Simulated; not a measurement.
# Levels of theory for the phonons of MoSe2 (P6_3/mmc), part 2 of 4

Aim: how much do the phonons of MoSe2 (P6_3/mmc) hang on the functional and the potentials, and what does each cost?

DFT LDA, scalar-relativistic, plane waves, PAW; PAW set soft_1 (the session's first sound run).

So far. Step 3 (Tight relaxation, k-mesh 9×9×2): The largest force component left is 0.38 meV/Å and the pressure is -0.002 GPa, within the tolerances set. The cell now holds 19.40 Å³/atom.

The database entry behind the starting cell has ideal inner coordinates that were not refined, so it need not match the best structure at ambient conditions.

**4. A first phonon run**

The phonons are first tried on the mesh that the gap suggested.

input.yaml

```yaml
crystal:
  lattice:
    - [3.2481580251, 0.0, 0.0]
    - [-1.6240790126, 2.8129873652, 0.0]
    - [0.0, 0.0, 12.7421843142]
  atoms:
    - { symbol: Mo, position: [0.3333333333, 0.6666666667, 0.25] }
    - { symbol: Mo, position: [0.6666666667, 0.3333333333, 0.75] }
    - { symbol: Se, position: [0.3333333333, 0.6666666667, 0.6199373667] }
    - { symbol: Se, position: [0.6666666667, 0.3333333333, 0.1199373667] }
    - { symbol: Se, position: [0.3333333333, 0.6666666667, 0.8800626333] }
    - { symbol: Se, position: [0.6666666667, 0.3333333333, 0.3800626333] }
kpoints:
  mp_grid: { grid: [9, 9, 2] }
hamiltonian:
  xc: lda
  pseudopotentials: { kind: paw, paw: { folder: soft_1 }, xc_functional: pbe }
scf:
  occupations: { method: fixed }
output:
  eigenvalues: true
phonons:
  method: dfpt
  dielectric: true
  rigid_motions: translations
```

Command:

```console
$ dft run input.yaml --threads 4 --pin off --max-ram 16384MiB --backend cpu --events-out ev --progress --plain --runs-dir out
```

Numbers of over 12 decimals in the logs are rounded to 6 here.

The program printed:

```text
[...]
Crystal: 6 atoms, lattice volume = 116.426 Å³
Basis set: ecut = 420 eV, 2299 PW (Γ), exchange–correlation on 48×48×180 points (8 copies of the dense FFT grid, shifted against one another)
Bands: 56, of which v1, the nominal top of the filled ones, is band 46 counted from 1 (45 counted from 0)
Symmetry: 24 space group operations
k-points: 50 of 162 (irreducible under 2 space group operations, time reversal used)
[...]
ω (cm⁻¹)  modes    IR ((D/Å)²/amu)
[...]
optical modes at Γ + LO–TO along q̂ = [0.0000, 1.0000, 0.0000]:
      ω (cm⁻¹)  modes    IR ((D/Å)²/amu)
[...]
optical modes at Γ + LO–TO along q̂ = [0.0000, 0.0000, 1.0000]:
      ω (cm⁻¹)  modes    IR ((D/Å)²/amu)
[...]
289.27      2             0.0000
        289.48      2             5.4268
        356.27      1             1.0401
        356.73      1             0.0000
[key lines of the parts left out:]
SCF converged after 12 iterations
Free energy (F): -31223.208172 eV
Fermi energy:    12.488538 eV
```

It took 2.3 min on 4 threads of Arm Neoverse V1, shared host; peak memory 1.6 GiB.

This step gave:

* sum-rule residual before enforcement: 2.00e-4 eV/Å²
* miss of the charge sum rule: 0.02197 e
* estimated error of the dielectric tensor: 0.09088
* estimated error of the Born charges: 0.02418 e
* point group: 6/mmm
* highest optical mode at the zone centre (no LO-TO term): 356.7 cm⁻¹
* lowest optical zone-centre mode: 28.61 cm⁻¹
* mean high-frequency dielectric constant: 14.10
* largest Born charge (third of the trace): -1.636 e
* mean static dielectric constant: 14.55
* top of the zone-centre spectrum with the field: 356.7 cm⁻¹

The highest optical mode at Γ without the field comes at 356.7 cm⁻¹, but the log warns of the mesh: “the force constants stand on the 9×9×2 k-mesh, whose period is 12.61 times the interband length at k = (0.0000, 0.2222, 0.0000), direct gap 2.305 eV, under 14: take them and everything formed from them as unconverged”.

**5. Tight relaxation, k-mesh 12×12×3**

The k mesh is raised to 12×12×3 since a zone-centre run on the first mesh warned that it was too coarse for the force constants, and the cell is relaxed again on it.

Changes to input.yaml since step 4:

```diff
@@ -13,3 +13,3 @@
 kpoints:
-  mp_grid: { grid: [9, 9, 2] }
+  mp_grid: { grid: [12, 12, 3] }
 hamiltonian:
@@ -20,6 +20,9 @@
 output:
+  forces: true
+  stress: true
   eigenvalues: true
-phonons:
-  method: dfpt
-  dielectric: true
-  rigid_motions: translations
+relax:
+  adjacent_minimum: "off"
+  f_tol: 0.001
+  max_steps: 60
+  cell: { stress_tol: 0.01 }
```

The program printed:

```text
[...]
Crystal: 6 atoms, lattice volume = 116.426 Å³
Basis set: ecut = 420 eV, 2299 PW (Γ)
Bands: 56, of which v1, the nominal top of the filled ones, is band 46 counted from 1 (45 counted from 0)
Symmetry: 24 space group operations
[...]
k-points: 38 of 432
[...]
- [3.248158, 2.8867507003580695e-11, 0.0]
    - [-1.624079, 2.812987, 0.0]
    - [0.0, 0.0, 12.7421843142]
  atoms:
    - { symbol: Mo, position: [0.333333, 0.666667, 0.25] }
    - { symbol: Mo, position: [0.666667, 0.333333, 0.75] }
    - { symbol: Se, position: [0.333333, 0.666667, 0.6199373667] }
    - { symbol: Se, position: [0.666667, 0.333333, 0.1199373667] }
    - { symbol: Se, position: [0.333333, 0.666667, 0.8800626333] }
    - { symbol: Se, position: [0.666667, 0.333333, 0.380063] }
[key lines of the parts left out:]
SCF converged after 7 iterations
Free energy (F): -31223.208756 eV
Fermi energy:    12.488500 eV
P = ⅓ Tr σ = -0.0058 GPa (-0.058 kbar)
```

Wall time 8.5 s (4 threads); peak memory 0.56 GiB; 33 s of CPU time.

Little changed from the start: no atom moved by 0.005 Å and no cell edge by 0.1 %.

Numbers from this step:

- pressure: -0.005775 GPa
- gap on the k-mesh: 0.7595 eV

The largest force component left is 0.62 meV/Å and the pressure is -0.006 GPa, within the tolerances set. The cell now holds 19.40 Å³/atom.

**6. Phonons at this level, spin none, level LDA, PAW; PAW set soft 1**

Phonons at the base level, against which the other rungs are read.

Changes to input.yaml since step 5:

```diff
@@ -20,9 +20,6 @@
 output:
-  forces: true
-  stress: true
   eigenvalues: true
-relax:
-  adjacent_minimum: "off"
-  f_tol: 0.001
-  max_steps: 60
-  cell: { stress_tol: 0.01 }
+phonons:
+  method: dfpt
+  dielectric: true
+  rigid_motions: translations
```

The program printed:

```text
[...]
Crystal: 6 atoms, lattice volume = 116.426 Å³
Basis set: ecut = 420 eV, 2299 PW (Γ), exchange–correlation on 48×48×180 points (8 copies of the dense FFT grid, shifted against one another)
Bands: 56, of which v1, the nominal top of the filled ones, is band 46 counted from 1 (45 counted from 0)
Symmetry: 24 space group operations
k-points: 121 of 432 (irreducible under 2 space group operations, time reversal used)
[...]
SCF iter   1: F=—  HF=-31224.857025 eV  |F-HF|=—  |Δ(HF+E_count)|=         —  Δρ=4.40e-2  dr2=5.90e0  ethr=3.10e-3  ⟨swp⟩=4.8  Hψ=20759  notcnv=0  defer=753
[...]
SCF iter  12: F=-31223.208759 eV  HF=-31223.208759 eV  |F-HF|=3.64e-11  |Δ(HF+E_count)|=  2.91e-11  Δρ=1.27e-7  dr2=4.11e-11  ethr=1.00e-12  ⟨swp⟩=13.3  Hψ=37869  notcnv=0
SCF 1 converged in 12 iterations: F = -31223.208759 eV  dr2 = 4.11e-11
[...]
Bands: 47, of which v1, the nominal top of the filled ones, is band 46 counted from 1 (45 counted from 0)
k-points: 84 of 576 (irreducible under 8 space group operations)
[...]
Eigensolver: Dense (84 Hₖ)
SCF iter   1: F=—  HF=-31223.003089 eV  |F-HF|=—  |Δ(HF+E_count)|=         —  Δρ=5.23e-4  dr2=1.11e-4  ethr=1.00e-1
[...]
SCF iter   5: F=-31223.003110 eV  HF=-31223.003110 eV  |F-HF|=1.81e-8  |Δ(HF+E_count)|=   3.49e-8  Δρ=7.09e-6  dr2=5.03e-8  ethr=6.62e-10
SCF 1 converged in 5 iterations: F = -31223.003110 eV  dr2 = 5.03e-8
[...]
SCF converged after 12 iterations
Free energy (F): -31223.208759 eV
[...]
Internal energy: -31223.208759 eV  (E = F + TS)
E sigma→0 (E₀):  -31223.208759 eV
Fermi energy:    12.488501 eV
[...]
--- Band table (eV; the first three rows and the last of 121) ---
  k-point 0: bands = [... 42 lower, 10.9664, 11.2261, 11.7418, 12.4885, 15.0448, 15.0448, 15.1234, 15.1234, ... 6 higher]
  k-point 1: bands = [... 42 lower, 10.9528, 10.9528, 12.1385, 12.4120, 15.0522, 15.0522, 15.0827, 15.0827, ... 6 higher]
  k-point 2: bands = [... 42 lower, 10.9619, 11.2570, 11.9164, 12.3173, 14.8185, 14.8357, 14.9083, 15.0169, ... 6 higher]
  k-point 120: bands = [... 42 lower, 10.2309, 10.4696, 11.5709, 11.6595, 13.7552, 14.0818, 14.4575, 14.5721, ... 6 higher]
[...]
ASR residual: 2.585e-4 → 0.000e0 eV/Å²; symmetrization residual: 3.763e-5 eV/Å²
  ASR residual per site (eV/Å²): 2.59e-4 2.59e-4 1.06e-5 1.06e-5 1.06e-5 1.06e-5
[...]
ε∞ (high-frequency dielectric tensor):
       16.752083     0.000000     0.000000
        0.000000    16.752083     0.000000
        0.000000     0.000000     8.799636
  ε⁰ (static dielectric tensor: ions relaxed, cell fixed):
       17.345232     0.000000    -0.000000
        0.000000    17.345232     0.000000
       -0.000000     0.000000     8.952602
  ε⁰ − ε∞ (ionic part):
        0.593149     0.000000    -0.000000
        0.000000     0.593149     0.000000
       -0.000000     0.000000     0.152967
[...]
Born effective charges Z* (e; rows j = field, columns β = displacement):
    site 0:
        -1.87357   -0.00000    0.00000
        -0.00000   -1.87357   -0.00000
        -0.00000    0.00000   -1.16069
    site 1:
        -1.87357   -0.00000    0.00000
        -0.00000   -1.87357   -0.00000
        -0.00000    0.00000   -1.16069
    site 2:
         0.93679    0.00000   -0.00000
         0.00000    0.93679    0.00000
         0.00000    0.00000    0.58034
    site 3:
         0.93679    0.00000    0.00000
         0.00000    0.93679    0.00000
        -0.00000   -0.00000    0.58034
    site 4:
         0.93679    0.00000   -0.00000
         0.00000    0.93679   -0.00000
        -0.00000   -0.00000    0.58034
    site 5:
         0.93679    0.00000    0.00000
         0.00000    0.93679    0.00000
         0.00000    0.00000    0.58034
  Z* charge neutrality: 1.953e-2 e pre-enforcement
[...]
optical modes at Γ without the LO–TO term, one row a degenerate level:
      ω (cm⁻¹)  modes    IR ((D/Å)²/amu)
         28.61      2             0.0000
         44.65      1             0.0000
        169.47      2             0.0000
        171.23      2             0.0000
        243.32      1             0.0000
        246.39      1             0.0000
        289.26      2             0.0000
        289.50      2             5.4271
        353.16      1             1.0414
        356.67      1             0.0000
  optical modes at Γ + LO–TO along q̂ = [1.0000, 0.0000, 0.0000]:
      ω (cm⁻¹)  modes    IR ((D/Å)²/amu)
         28.61      2             0.0000
         44.65      1             0.0000
        169.47      2             0.0000
[...]
optical modes at Γ + LO–TO along q̂ = [0.0000, 1.0000, 0.0000]:
      ω (cm⁻¹)  modes    IR ((D/Å)²/amu)
[...]
353.16      1             1.0414
        356.67      1             0.0000
  optical modes at Γ + LO–TO along q̂ = [0.0000, 0.0000, 1.0000]:
      ω (cm⁻¹)  modes    IR ((D/Å)²/amu)
         28.61      2             0.0000
         44.65      1             0.0000
        169.47      2             0.0000
        171.23      2             0.0000
        243.32      1             0.0000
        246.39      1             0.0000
        289.26      2             0.0000
        289.50      2             5.4271
        356.22      1             1.0414
        356.67      1             0.0000
```

Elapsed: 4.2 min, on 4 threads; peak memory 3 GiB.

Numbers from this step:

```
sum-rule residual before enforcement     : 2.59e-4 eV/Å²
miss of the charge sum rule              : 0.01953 e
estimated error of the dielectric tensor : 0.09763
estimated error of the Born charges      : 0.02345 e
```

Without the LO-TO term. Patterns of degenerate modes are one choice out of their space. The modes at Γ (shares of kinetic energy by element, %):

```csv
mode,frequency (cm⁻¹),symmetry,Mo %,Se %
1,0.0,acoustic,38,62
2,0.0,acoustic,38,62
3,0.0,acoustic,38,62
4,28.6,E2g,38,62
5,28.6,E2g,38,62
6,44.6,B1g,38,62
7,169.5,E2u,0,100
8,169.5,E2u,0,100
9,171.2,E1g,0,100
10,171.2,E1g,0,100
11,243.3,B2u,0,100
12,246.4,A1g,0,100
13,289.3,E2g,62,38
14,289.3,E2g,62,38
15,289.5,E1u,62,38
16,289.5,E1u,62,38
17,353.2,A2u,62,38
18,356.7,B1g,62,38
```

Displacements in mode 5 (28.6 cm⁻¹), the largest set to 1:
```
Mo1  0.00 -1.00  0.00
Mo2  0.00  1.00  0.00
Se3  0.00  1.00  0.00
Se4  0.00 -1.00  0.00
Se5  0.00  1.00  0.00
Se6  0.00 -1.00  0.00
```

Displacements in mode 18 (356.7 cm⁻¹), the largest set to 1:
```
Mo1  0.00  0.00  1.00
Mo2  0.00  0.00 -1.00
Se3  0.00  0.00  0.61
Se4  0.00  0.00 -0.61
Se5  0.00  0.00  0.61
Se6  0.00  0.00 -0.61
```

Optical modes at the zone centre, without and with the macroscopic field of the longitudinal modes; each column is sorted by frequency, so a row need not hold one and the same mode. Modes with and without the field, by row:

```csv
rank among optical modes,no field (cm⁻¹),"q along (1, 0, 0) (cm⁻¹)","q along (0, 0, 1) (cm⁻¹)"
1,28.6,28.6,28.6
2,28.6,28.6,28.6
3,44.6,44.6,44.6
4,169.5,169.5,169.5
5,169.5,169.5,169.5
6,171.2,171.2,171.2
7,171.2,171.2,171.2
8,243.3,243.3,243.3
9,246.4,246.4,246.4
10,289.3,289.3,289.3
11,289.3,289.3,289.3
12,289.5,289.5,289.5
13,289.5,294.6,289.5
14,353.2,353.2,356.2
15,356.7,356.7,356.7
```

High-frequency dielectric tensor:

```
16.75  0.00  0.00
 0.00 16.75  0.00
 0.00  0.00  8.80
```

Born charge (rows field, columns displacement) (e), principal values of the symmetric part by kind of site:

```csv
atom,atoms with these values,low,middle,high,mean
Mo1,2,-1.87,-1.87,-1.16,-1.64
Se3,4,0.58,0.94,0.94,0.82
```

In full for Mo1:

```
-1.87  0.00  0.00
 0.00 -1.87  0.00
 0.00  0.00 -1.16
```

Transverse modes. Lines of the infrared spectrum (strongest = 100):

```csv
position (cm⁻¹),relative intensity
29,0.0
45,0.0
170,0.0
171,0.0
243,0.0
246,0.0
289,0.0
290,100
353,19
357,0.0
```

The highest optical mode at Γ without the field is now 356.7 cm⁻¹, -0.1 cm⁻¹ against the first mesh.

The highest mode in this list at Γ, 356.7 cm⁻¹, has its largest share on Mo (62 % of the kinetic energy). The principal values of the high-frequency dielectric tensor are 8.80, 16.75 and 16.75.

**7. Relaxation at the next level, spin none, level PBE, PAW; PAW set soft 1**

PBE is the common GGA; it tends to give cells a little large. The cell is relaxed at this level first, starting from the base cell; the level goes from LDA, PAW; PAW set soft_1 to PBE, PAW; PAW set soft_1.

This step: DFT PBE, scalar-relativistic, plane waves, PAW; PAW set soft_1.

input.yaml, the sections that differ from step 6:

```yaml
hamiltonian:
  xc: pbe
  pseudopotentials: { kind: paw, paw: { folder: soft_1 } }
output:
  forces: true
  stress: true
  eigenvalues: true
relax:
  adjacent_minimum: "off"
  f_tol: 0.001
  max_steps: 60
  cell: { stress_tol: 0.01 }
# crystal, kpoints, scf: as in step 6
# phonons: removed
```

The program printed:

```text
[...]
Crystal: 6 atoms, lattice volume = 116.426 Å³
Basis set: ecut = 420 eV, 2299 PW (Γ), exchange–correlation on 48×48×180 points (8 copies of the dense FFT grid, shifted against one another)
Bands: 56, of which v1, the nominal top of the filled ones, is band 46 counted from 1 (45 counted from 0)
Symmetry: 24 space group operations
[...]
k-points: 38 of 432
[...]
- [3.320414, 2.950967256868086e-11, 0.0]
    - [-1.660207, 2.875563, 0.0]
    - [0.0, 0.0, 15.130274]
  atoms:
    - { symbol: Mo, position: [0.333333, 0.666667, 0.250000] }
    - { symbol: Mo, position: [0.666667, 0.333333, 0.750000] }
    - { symbol: Se, position: [0.333333, 0.666667, 0.639708] }
    - { symbol: Se, position: [0.666667, 0.333333, 0.139708] }
    - { symbol: Se, position: [0.333333, 0.666667, 0.860292] }
    - { symbol: Se, position: [0.666667, 0.333333, 0.360292] }
[key lines of the parts left out:]
SCF converged after 9 iterations
Free energy (F): -31792.575769 eV
Fermi energy:    8.970521 eV
P = ⅓ Tr σ = 0.0019 GPa (0.019 kbar)
```

Run time: 1.8 min. Hardware: 4 threads; peak memory 0.64 GiB; 7 min of CPU time.

Relaxation path (22 of 24):

```csv
step,energy less that of the first step (eV),largest force component (eV/Å),pressure (GPa),volume (Å³)
1,0.0000,0.4789,7.79,116.43
2,-0.1251,0.0382,-2.51,134.38
3,-0.2303,0.0414,0.05,131.47
4,-0.2390,0.0247,0.41,132.61
5,-0.2430,0.0083,0.29,134.76
6,-0.2443,0.0054,0.00,136.65
8,-0.2443,0.0012,0.01,136.83
9,-0.2443,0.0010,0.00,137.36
10,-0.2443,0.0001,0.00,137.34
11*,-0.2513,0.0020,0.06,137.34
12,-0.2525,0.0020,0.04,138.86
13,-0.2534,0.0193,0.10,142.01
14,-0.2535,0.0065,0.02,143.41
15,-0.2534,0.0022,0.02,144.15
16,-0.2534,0.0001,0.00,144.24
17,-0.2534,0.0015,0.00,144.49
19*,-0.2544,0.0015,-0.01,144.46
20,-0.2517,0.1482,0.62,144.46
21,-0.2544,0.0214,0.09,144.46
22,-0.2544,0.0032,0.01,144.46
23,-0.2544,0.0002,0.00,144.46
24*,-0.2544,0.0002,0.00,144.46
```

Relaxation steps marked * repeat the geometry before them on a plane-wave basis chosen anew for their cell, so energy and pressure can jump there. Other such steps can lie between the rows shown. Relaxation steps 7, 20, 21, 22 were tried and not accepted.

The run keeps the 24 symmetry operations that it works with, so distortions that break them were not tested.

```csv
cell as run,before,after,change
a (Å),3.248,3.320,+2.2 %
b (Å),3.248,3.320,+2.2 %
c (Å),12.742,15.130,+18.7 %
volume (Å³/atom),19.40,24.08,+24.1 %
```

The atoms that moved most (Å, as changes of fractional coordinates times the final cell):

```csv
atom,dx,dy,dz,length
Se5,0.000,0.000,-0.299,0.299
Se6,0.000,0.000,-0.299,0.299
Se4,0.000,0.000,0.299,0.299
Se3,0.000,0.000,0.299,0.299
```

The relaxed structure:

```xyz
6
Lattice="3.3204 0.0000 0.0000 -1.6602 2.8756 0.0000 0.0000 0.0000 15.1303" Properties=species:S:1:pos:R:3 pbc="T T T"
Mo    0.0000    1.9170    3.7826
Mo    1.6602    0.9585   11.3477
Se    0.0000    1.9170    9.6790
Se    1.6602    0.9585    2.1138
Se    0.0000    1.9170   13.0165
Se    1.6602    0.9585    5.4513
```

Numbers from this step:

```
pressure           : 0.001855 GPa
gap on the k-mesh  : 1.426 eV
volume per atom    : 24.08 Å³
direct gap on mesh : 1.429 eV
```

The volume is 24.08 Å³/atom, +24.1 % against the base level.

The cell grew by 24.1 % in volume. From the first step to the last the energy fell by 0.254 eV, across changes of basis, and the largest move was 0.30 Å (Se5 and 3 other atoms alike).

[end of part 2 of 4]

[Logs are printed without paths, hosts, clocks, repeated set-up lines and the standing remarks that a program may print on its own settings, such as how far it seeks lower states.]

[Hosts, paths, dates, database ids (printed as entryN), source tags and the programs' standing remarks are cut or masked in the printed files.]
